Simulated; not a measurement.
# GaN (P6_3mc): Sb_N, q = 0, part 2 of 2

Wanted: the geometry of Sb_N at charge 0 in GaN (P6_3mc), and the states that it brings. We take a cell of 72 host atoms with 1 N taken out and 1 Sb put in.

Plane-wave PAW DFT, r2SCAN; relaxation and single points of a defect supercell.

So far: The structure; Relaxation, r2SCAN.

## 3. Single point

Level of this step: plane-wave PAW DFT, r2SCAN; single point of a neutral defect supercell on the structure relaxed with r2SCAN; PAW set soft_1.

Defect states can disperse in a cell of this size, so the energy is taken again at a 2×2×2 shifted mesh, on the relaxed structure. This run also reports how far each state near the gap is spread.

The sampling is now a 2×2×2 shifted mesh.

Input file q0.point/input.yaml:

```yaml
crystal:
  checkpoint: "../q0.relax.run"
  host: checkpoint
basis:
  ecutwfc: 500
  xc_grid: 2
hamiltonian:
  xc: r2scan
  pseudopotentials: { kind: paw, paw: { folder: soft_1 } }
kpoints:
  mp_grid: { grid: [2, 2, 2], shift: [0.5, 0.5, 0.5] }
scf:
  occupations: { method: fermi_dirac, width: 0.01 }
  max_iter: 60
output:
  forces: true
  eigenvalues: true
  charged_corrections:
    epsilon: [5.83, 5.83, 6.02]
    static_epsilon: [10.1, 10.1, 11.19]
    defect_position: [0.555556, 0.444444, 0.437947]
  eigenstates: { localisation: true }
  populations: true
  band_densities: [{ bands: [v1, v1] }, { bands: [c1, c1] }]
  write_density: true
  write_potential: true
  volumetric_format: npy
checkpoint:
  read: "../q0.relax.run"
  write: "../q0.point.run"
  compress: false
  write_wavefunctions: false
  write_every: 100000
```

Command:

```console
$ dft run input.yaml --threads 4 --pin off --max-ram 15073MiB --backend cpu --events-out ev --progress --plain --runs-dir out
```

Numbers of over 12 decimals in the logs are rounded to 6 here.

What it wrote:

```text
[...]
crystal.checkpoint: the structure is that of <dir>, a `relax` run, at its step 6: its result, under r2scan at a charge of 0 e; 72 atoms read, 0 with a starting moment; crystal.structure_sha256 for this input is
[...]
Crystal: 72 atoms, lattice volume = 818.845 Å³
Basis set: ecut = 500 eV, 20899 PW (Γ), exchange–correlation on 144×144×160 points (8 copies of the dense FFT grid, shifted against one another)
Bands: 401, of which v1, the nominal top of the filled ones, is band 329 counted from 1 (328 counted from 0)
Symmetry: 1 space group operations
[...]
k-points: 4 of 8 (time reversal used)
[...]
Stability of the state it starts from, as read at its close in the unpolarized treatment: not read negative (Ritz values of 1 − χ₀K, real part plus size of imaginary part, from 1.0 to 1.3, by its mixing steps under no symmetry)
[...]
SCF iter   7: F=-156457.491465 eV  HF=-156457.491465 eV  |F-HF|=3.15e-8  |Δ(HF+E_count)|=   2.51e-7  Δρ=3.23e-6  dr2=8.87e-8  dr2_τ=1.43e-8  ethr=1.52e-11  ⟨swp⟩=7.0  Hψ=11310  notcnv=0
SCF 1 converged in 7 iterations: F = -156457.491465 eV  dr2 = 8.87e-8
[...]
SCF converged after 7 iterations
Free energy (F): -156457.491465 eV
[...]
Internal energy: -156457.491465 eV  (E = F + TS)
E sigma→0 (E₀):  -156457.491465 eV
Fermi energy:    11.964467 eV
[...]
--- Forces (eV/Å), atoms counted from 1 ---
  atom   1  Ga    -0.01346443    -0.02177283    -0.00637577
  atom   2  Ga    -0.00744557    -0.00908988     0.00491230
  atom   3  N     -0.01306887    -0.05706256    -0.00136753
  [... 7 atoms left out ...]
  atom  11  N      0.01940206     0.02225549    -0.00124245
  [... 14 atoms left out ...]
  atom  26  Ga     0.00899644     0.02695253     0.00489618
  [... 6 atoms left out ...]
  atom  33  Ga    -0.01281076     0.00778844    -0.00322649
  atom  34  Ga     0.00768308    -0.00257621     0.00679203
  atom  35  Sb     0.01968962    -0.00662891     0.00777774
  [... 1 atom left out ...]
  atom  37  Ga    -0.00210508    -0.00172706    -0.00497570
  [... 5 atoms left out ...]
  atom  43  N     -0.00744504    -0.03235246    -0.00144610
  [... 14 atoms left out ...]
  atom  58  Ga    -0.02156709    -0.02336630     0.00762776
  [... 8 atoms left out ...]
  atom  67  N      0.04348035     0.04044938    -0.00060112
  [... 5 atoms left out ...]
  max |Σ_I F_I| component: 6.96e-3 eV/Å
--- Band table (eV) ---
[...]
[... further k-points left out ...]
--- Löwdin populations: 72 sites ---
  site symbol       q [e]
     0     Ga     12.1403
     1     Ga     12.1332
     2      N      5.8189
  [... 7 atoms left out ...]
    10      N      5.8185
  [... 14 atoms left out ...]
    25     Ga     12.3963
  [... 6 atoms left out ...]
    32     Ga     12.3630
    33     Ga     12.3970
    34     Sb     14.8782
  [... 1 atom left out ...]
    36     Ga     12.1407
  [... 5 atoms left out ...]
    42      N      5.8185
  [... 14 atoms left out ...]
    57     Ga     12.3962
  [... 8 atoms left out ...]
    66      N      5.8189
  [... 5 atoms left out ...]
  spilling = 0.001756 (of n_electrons = 658.000000)
--- Band densities, each state counted as filled ---
  window                                       electrons  max residual (eV)  cut levels
  bands: [v1, v1]                               2.000000             2.8e-9           0
  bands: [c1, c1]                               2.000000             3.1e-5           0
```

Wall time 3.6 min (4 threads of Arm Neoverse V1, shared host); peak memory 7.4 GiB.

Under r2SCAN at a 2×2×2 shifted mesh the largest force component on this structure is 0.06 eV/Å.

From eigenstates.tsv, first k-point; energies on the run's zero. The participation number counts the atoms that a state is spread over, of 72; bands count from 0.

```csv
spin,band,energy (eV),occupation,participation,largest share on,share
both,323,9.197,2.00,37.1,N44,0.05
both,324,9.369,2.00,42.8,N20,0.04
both,325,9.420,2.00,42.4,N52,0.04
both,326,10.235,2.00,9.0,Sb35,0.29
both,327,10.383,2.00,9.3,Sb35,0.27
both,328,10.622,2.00,8.2,Sb35,0.28
both,329,13.674,0.00,66.4,N19,0.02
both,330,14.304,0.00,45.3,Ga26,0.07
both,331,14.423,0.00,52.9,Ga34,0.05
both,332,14.646,0.00,62.4,Ga58,0.04
both,333,14.703,0.00,63.1,N28,0.03
```

Under r2SCAN at the first k-point of a 2×2×2 shifted mesh, the highest filled state is spread over 8 of 72 atoms, and the lowest empty one, 3.05 eV above it, is spread over 66 of 72 atoms.

Löwdin populations of the atoms near the centre, and their excess over far atoms of the same element, which can also hold differences between inequivalent host sites (the log counts sites from 0):

```csv
atom,distance from the centre (Å),electrons,excess
Sb35,0.09,14.878,-
Ga34,2.31,12.397,0.247
Ga58,2.32,12.396,0.246
Ga26,2.32,12.396,0.246
Ga33,2.46,12.363,0.213
Ga37,3.18,12.141,-0.009
N3,3.25,5.819,-0.004
N67,3.25,5.819,-0.004
```

Smooth density of the highest filled band in the ac plane at fractional y = 0.444, through the centre, with atoms of Ga and N and Sb within 0.45 Å of it.

Ten steps, logarithmic in the rise over the least value, from '_' (0.00 Å⁻³) to '@' (0.13 Å⁻³), each cell a mean:
```
______....::::....__________________________..::::....
________..::--::..__________..__..________....::::....
________..::::....__________________________..::::....
________......__________________________________....__
____________........______________________........____
__________::::......__......::::......____......::..__
........__........__....::....::....::....__........__
......____________....::::..______..::::..____________
__________________..........______........____________
......____________....::--::......::::::..____________
::::::::..__......::==++++++--..==++++==--............
------====::--==::--++######==..++####**==::--==::--==
++====**####%%%%++--**%%%%##******%%%%##++--**%%**####
++--==**%%%%@@@@**::++##%%##%%@@%%%%%%##==--##@@%%@@##
==----==**++++**==::++######++++**####**==::++**==**++
::..::::::..::::::..--++****--__++****==::..::::..::::
..........__........::--==--::..--==--::........____..
__________......____....................______......__
__....____......__..........--==::..........__......__
......____________....::....--==::..::::..____________
____________________......__....__........____________
______________________________________________________
______________________________________________________
________........______________________________........
```
Columns run along a (9.5 Å), rows up along c (10.4 Å). Atoms in or near the plane, at fractional coordinates: Ga at (0.22, 0.25), N at (0.21, 0.44), Ga at (0.22, 0.75), N at (0.22, 0.94), Ga at (0.56, 0.20), Sb at (0.56, 0.43), Ga at (0.56, 0.74), N at (0.56, 0.94), Ga at (0.89, 0.25), N at (0.90, 0.44), Ga at (0.89, 0.75), N at (0.89, 0.94).

Smooth density of the lowest empty band in the ac plane at fractional y = 0.444, through the centre, with atoms of Ga and N and Sb within 0.45 Å of it.

Ten even steps from '0' (-1.91 × 1e-2 Å⁻³) to '9' (4.21 × 1e-2 Å⁻³), each cell a mean:
```
333345543333346653333335653
333347753333348963333336763
333334433333335643333334443
333333333333333333333333333
333333333333344344333333333
333332233333441034333332133
333333233333342133333333233
333333333333334443333333333
333333333333333333333333333
333333333333333333333333333
333333333333333333333333333
333333333333333333333333333
333346743333333333333335753
333346753333333333333335653
333334433333333333333333433
333333333333333333333333333
333333333333333333333333333
333332133333333333333332133
333333233333333333333333233
333333333333333233333333333
333333333333334443333333333
333333333333334443333333333
333333333333333333333333333
333333333333333333333333333
```
Columns run along a (9.5 Å), rows up along c (10.4 Å). Atoms in or near the plane, at fractional coordinates: Ga at (0.22, 0.25), N at (0.21, 0.44), Ga at (0.22, 0.75), N at (0.22, 0.94), Ga at (0.56, 0.20), Sb at (0.56, 0.43), Ga at (0.56, 0.74), N at (0.56, 0.94), Ga at (0.89, 0.25), N at (0.90, 0.44), Ga at (0.89, 0.75), N at (0.89, 0.94).

Valence density in the ac plane at fractional y = 0.444, through the centre, with atoms of Ga and N and Sb within 0.45 Å of it. It is the smooth field of the valence electrons, not physical close to the nuclei.

Values in e/Å³, 13 rows by 16 columns, each cell a mean:
```
 0  0  1  3  2  0  0  1  2  3  1  0  0  2  3  1
 0  0  1  2  1  0  0  0  1  1  0  0  0  1  2  1
 0  0  1  9  3  0  0  0  4  5  0  0  0  2 10  1
 0  0  1 15  4  0  0  0 10 13  1  0  0  2 16  2
 0  0  0  0  0  0  0  0  0  0  0  0  0  0  0  0
 0  0  0  0  0  0  0  0  0  0  0  0  0  0  0  0
 0  0  1  2  1  0  0  1  3  3  1  0  0  1  2  1
 0  0  1  3  2  0  0  1  8  9  1  0  0  1  3  1
 0  0  0  1  1  0  0  0  1  1  0  0  0  0  1  0
 0  0  1 20  7  0  0  0  3  3  0  0  0  4 22  2
 0  0  0  2  1  0  0  1 11 15  1  0  0  1  3  1
 0  0  0  0  0  0  0  0  0  0  0  0  0  0  0  0
 0  0  0  1  0  0  0  0  0  0  0  0  0  0  1  0
```
Columns run along a (9.5 Å), rows up along c (10.4 Å). Atoms in or near the plane, at fractional coordinates: Ga at (0.22, 0.25), N at (0.21, 0.44), Ga at (0.22, 0.75), N at (0.22, 0.94), Ga at (0.56, 0.20), Sb at (0.56, 0.43), Ga at (0.56, 0.74), N at (0.56, 0.94), Ga at (0.89, 0.25), N at (0.90, 0.44), Ga at (0.89, 0.75), N at (0.89, 0.94).

From the caveats of place-levels on the r2SCAN run of this state at a 2×2×2 shifted mesh, each cut to its opening words:

- charge 0: its displacements don't fall off away from the defect: farther atoms stand 0.034 Å off the host's places

## 4. Results

| Quantity | Value |
| --- | --- |
| charge | 0 |
| total moment | none, the run has no spin polarisation |
| energy gained in the first finished relaxation of this state as set up | 13.56 eV, from the randomly displaced start |
| largest displacement from the ideal sites | 0.50 Å |
| neighbours of Sb35 | Ga 2.34, Ga 2.35, Ga 2.35, Ga 2.37, N 3.25, N 3.26, N 3.26, N 3.26, N 3.26, N 3.26, N 3.26, Ga 3.27, N 3.27, N 3.27 Å |
| move of Sb35 off its site | 0.09 Å |
| highest filled state at the first k-point | spread over 8 of 72 atoms |
| lowest empty state at the first k-point | 3.05 eV above it, spread over 66 of 72 atoms |

What this shows: At charge 0 the cell relaxes by 13.56 eV from its start (a figure that depends in part on that start) in its first finished relaxation; after the last one (r2SCAN) atoms stand up to 0.50 Å from the ideal sites; at the first k-point the highest filled state is spread over 8 of 72 atoms and the lowest empty one lies 3.05 eV above it. place-levels (r2SCAN) holds charge 0 at 0 μB, and puts (+1/0) at 0.66 eV and (0/−1) at 2.39 eV (with band filling) above the valence top, with a gap of 2.35 eV. The energy fell by 13.562 eV from the randomly displaced start; against the sites as typed, Ga33 ends farthest off, by 0.50 Å, once the mean shift is taken out. Keep in mind: r2SCAN makes the gap too small and tends to spread out bound carriers; spin–orbit coupling, which can matter with heavy atoms, is left out.

[Logs are printed without paths, hosts, clocks, repeated set-up lines and the standing remarks that a program may print on its own settings, such as how far it seeks lower states.]

[Hosts, paths, dates, database ids (printed as entryN), source tags and the programs' standing remarks are cut or masked in the printed files.]

[A defect's name tells the site on which it was built; relaxed atoms can leave that site.]

[For some hosts the program warned that the k-mesh of the response run may be too coarse for force constants and the static dielectric constant; such warnings are not shown here.]
